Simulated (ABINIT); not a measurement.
# Outer-sphere reorganisation energy and hopping mobility of a one-site hole in RaF₂

Radium fluoride irradiates itself: the decay of radium keeps producing electrons and holes inside the crystal. How fast a hole can move helps to decide whether it recombines or stays behind as a defect. Suppose that the hole is self-trapped on a single F site of the cubic fluorite structure. What does the polarisation of the surrounding crystal then charge for a hop to the next F site, and what barrier and mobility follow from that cost alone? The first attempt below contains an error, which is found and corrected further on.

## The energy left in the slow polarisation

Let the hole jump while the ions stand still. The displacement field changes by $\Delta\mathbf D$, the field of $+e$ at the new site and $-e$ at the old one. The electrons follow at once, but the ionic part of the polarisation is still arranged for the old site. In a linear, isotropic medium the energy stored in this mismatch is

$$\lambda=\frac{1}{2\varepsilon_0}\left(\frac1{\varepsilon_\infty}-\frac1{\varepsilon_s}\right)\int|\Delta\mathbf D|^2\,dV .$$

Two approximations enter here. The crystal is treated as a continuum right up to a sphere of radius $a$ round each site, and $\Delta\mathbf D$ is built from point-charge fields, undistorted by the cavity walls.

The field of one charge, integrated outside its own sphere, contributes $e^2/(8\pi\varepsilon_0 a)$ before the dielectric factor is applied. Each field is strongest beside its own cavity, so the two contributions are added:

$$\lambda=\frac{e^2}{4\pi\varepsilon_0}\,\frac1{\varepsilon^*}\,G,\qquad \frac1{\varepsilon^*}=\frac1{\varepsilon_\infty}-\frac1{\varepsilon_s},\qquad G=\frac1a .$$

| quantity | symbol | value | unit | origin |
| --- | --- | --- | --- | --- |
| distance between neighbouring F sites | $R$ | 3.184 | Å | from the cell |
| radius of the cavity round each site | $a$ | 1.51 | Å | chosen condition |
| electronic dielectric constant (geometric mean) | $\varepsilon_\infty$ | 2.383 | – | computed [1] |
| static dielectric constant (geometric mean) | $\varepsilon_s$ | 8.217 | – | computed [1] |
| attempt frequency, taken as the highest zone-centre frequency that the run lists for the host | $\nu$ | 6.8 | THz | computed [1] |
| temperature | $T$ | 300 | K | chosen condition |

[1] Computed: ABINIT 10.8.3, DFT PBE, scalar-relativistic, plane waves, PseudoDojo norm-conserving pseudopotentials.

Constants: $e^2/4\pi\varepsilon_0$ = 14.4 eV Å; $k_B$ = 8.6173×10⁻⁵ eV/K.

The dielectric constants and the frequency are computed values; the starting structure came from the Crystallography Open Database. The frequency is the highest in the list that leaves out the long-range electric field of longitudinal modes; it belongs to a non-polar vibration of the F ions. The dielectric (Pekar) factor is

$$\frac1{\varepsilon^*}=\frac1{2.383}-\frac1{8.217}=0.2979,$$

and the geometric factor is

$$G=\frac1{1.510\ \text{Å}}=0.6623\ \text{Å}^{-1}.$$

## A hop of any length at the same price

Before $G$ is used, it should pass a simple test. If the two sites are brought closer together, the fields of $+e$ and $-e$ increasingly cancel, and the energy must fall. The factor above does not contain $R$ at all, so it would charge the same for a short hop as for a long one.

The fault lies in adding the energies of the two fields instead of squaring their sum. Far from both sites the opposite charges look like a dipole, whose field is much weaker than that of either charge. The missing cross term, integrated over all space, is $-e^2/(4\pi\varepsilon_0R)$. The cavities contribute nothing to it: inside one cavity the other charge's field has no net flux through any concentric sphere, so its product with the radial field averages to zero. The corrected formula is

$$\lambda=\frac{e^2}{4\pi\varepsilon_0}\left(\frac1{\varepsilon_\infty}-\frac1{\varepsilon_s}\right)\left(\frac1a-\frac1R\right).$$

The geometric factor becomes

$$G=\frac1{1.510\ \text{Å}}-\frac1{3.184\ \text{Å}}=0.3482\ \text{Å}^{-1},$$

and the reorganisation energy is

$$\lambda=14.4\ \text{eV Å}\times0.2979\times0.3482\ \text{Å}^{-1}=1.49\ \text{eV}.$$

The mistake would have made $\lambda$ about 1.9 times too large.

## The field inside the other cavity

One excess remains. Each charge's own term was integrated over everything outside its own sphere, including the other cavity, where there is no medium. With the field there set to its value at the cavity's centre, one cavity accounts for

$$\frac1{8\pi}\,\frac1{R^4}\,\frac{4\pi a^3}{3}=\frac{a^3}{6R^4}$$

of the geometric factor. The two together give

$$\delta G\approx\frac{a^3}{3R^4}=\frac{(1.510\ \text{Å})^3}{3\times(3.184\ \text{Å})^4}=0.0112\ \text{Å}^{-1},$$

so that

$$\lambda_2=14.4\ \text{eV Å}\times0.2979\times(0.3482-0.0112)\ \text{Å}^{-1}=1.45\ \text{eV}.$$

## Barrier and mobility

Let $x$ run from 0 to 1 as the polarisation changes from the old arrangement to the new one. The energies $\lambda x^2$ and $\lambda(1-x)^2$ cross at $x=1/2$, at height $\lambda/4$. With the simple two-sphere value,

$$E_a=\frac{1.49\ \text{eV}}4=0.372\ \text{eV}.$$

If every arrival at the crossing leads to a hop, the diffusion coefficient along a chain is $R^2\nu\exp(-E_a/k_BT)$. The F sites form a simple cubic lattice, and hops along the other two axes do not alter this result. The Einstein relation then gives

$$\mu=\frac{eR^2\nu}{k_BT}\exp\left(-\frac{E_a}{k_BT}\right).$$

At 300 K, $k_BT=8.6173\times10^{-5}\times300=0.02585$ eV. The exponent is $-0.372/0.02585=-14.39$, and the exponential is $5.63\times10^{-7}$. With $R$ in centimetres and $k_BT/e$ in volts,

$$\mu=\frac{(3.184\times10^{-8})^2\times6.8\times10^{12}\times5.63\times10^{-7}}{0.02585}=1.5\times10^{-7}\ \text{cm}^2/(\text{V s}).$$

| step | symbol | value | unit |
| --- | --- | --- | --- |
| Pekar factor | $1/\varepsilon^*$ | 0.2979 | – |
| geometric factor | $G$ | 0.3482 | 1/Å |
| reorganisation energy | $\lambda$ | 1.49 | eV |
| leading correction for the field inside the other cavity, two cavities | $\delta G$ | 0.0112 | 1/Å |
| corrected reorganisation energy | $\lambda_2$ | 1.45 | eV |
| barrier | $E_a$ | 0.372 | eV |
| mobility | $\mu$ | 1.5×10⁻⁷ | cm²/(V s) |

## Against the full integral

The reference evaluates the same model without the shortcut for the cavities. With $\mathbf r_1$ and $\mathbf r_2$ measured from the two sites, the geometric factor is

$$\frac1{8\pi}\int\left|\frac{\mathbf r_1}{r_1^3}-\frac{\mathbf r_2}{r_2^3}\right|^2dV,$$

integrated numerically over the space outside both spheres. Axial symmetry reduces this to a two-dimensional integral.

| quantity | by hand | reference | unit | hand value less reference |
| --- | --- | --- | --- | --- |
| two-sphere formula | 1.49 | 1.43 (a) | eV | +0.060 (+4.2 %) |
| with the leading cavity correction | 1.45 | 1.43 (a) | eV | +0.020 (+1.4 %) |

(a) Numerical integral of |ΔD|² over the space outside both spheres.

The simple formula is too high because it counts field energy inside the cavities. The leading correction removes most of the excess. The remainder has the sign expected from using the central value of $1/r^4$: averaging over the sphere adds, to next order, $(a^2/10)\nabla^2r^{-4}$, a relative increase of $6a^2/5R^2$. This enlarges the correction by about a quarter, or roughly 0.01 eV, and the higher terms have the same sign.

For the chosen cavity, then, the continuum part of the reorganisation energy is 1.43 eV. The barrier is about 0.36 eV, and the mobility is a little under twice the value worked above.

## How far to trust it for RaF₂

The comparison tests the geometry only, since both sides share the same radius and dielectric constants. The radius is a free choice and matters most. Making $a$ a tenth smaller raises $\lambda$ by about a fifth and lowers the mobility roughly twentyfold. It cannot be made much larger, because the spheres already nearly touch. That also shows how far the continuum is being stretched: hardly any medium lies between the two sites.

PBE usually overestimates $\varepsilon_\infty$ in ionic fluorides, perhaps by a tenth. Correcting an error of that size would raise $\lambda$ by a little more than a tenth.

The attempt frequency matters much less. The longitudinal polar mode, which is tied more closely to the slow polarisation, lies at about 9.3 THz in the same calculation. Using it would raise the mobility by roughly a third and leave the barrier unchanged.

The larger doubt concerns the carrier itself. In related alkaline-earth fluorides a self-trapped hole does not sit on one ion; it binds two neighbouring F ions into a molecular ion, the $V_k$ centre. If RaF₂ behaves likewise, the one-site hop is a hypothetical process. Whether the hole self-traps at all is not decided here.

## The next calculation

The next step is a supercell calculation of the hole with a hybrid functional, because PBE tends to spread such a hole over many sites. Relaxing the ions would show whether the hole is trapped, and on one site or two. Following the path between neighbouring positions would add the bond-length changes near the carrier, which raise $\lambda$ and the barrier, and the electronic coupling, which lowers the barrier. For a two-site hole, the spread of the charge should reduce the continuum part, while the F–F bond that must be broken and remade should increase the local part. The net sign is open until that path is computed.

The run (ABINIT, zone-centre analysis, PBE, RaF2, 3 atoms, k-mesh 6×6×6, cutoff 36 Ha) took 0.48 s on 1 thread of Arm Neoverse V2, shared host. The earlier runs whose files it reads are not counted.
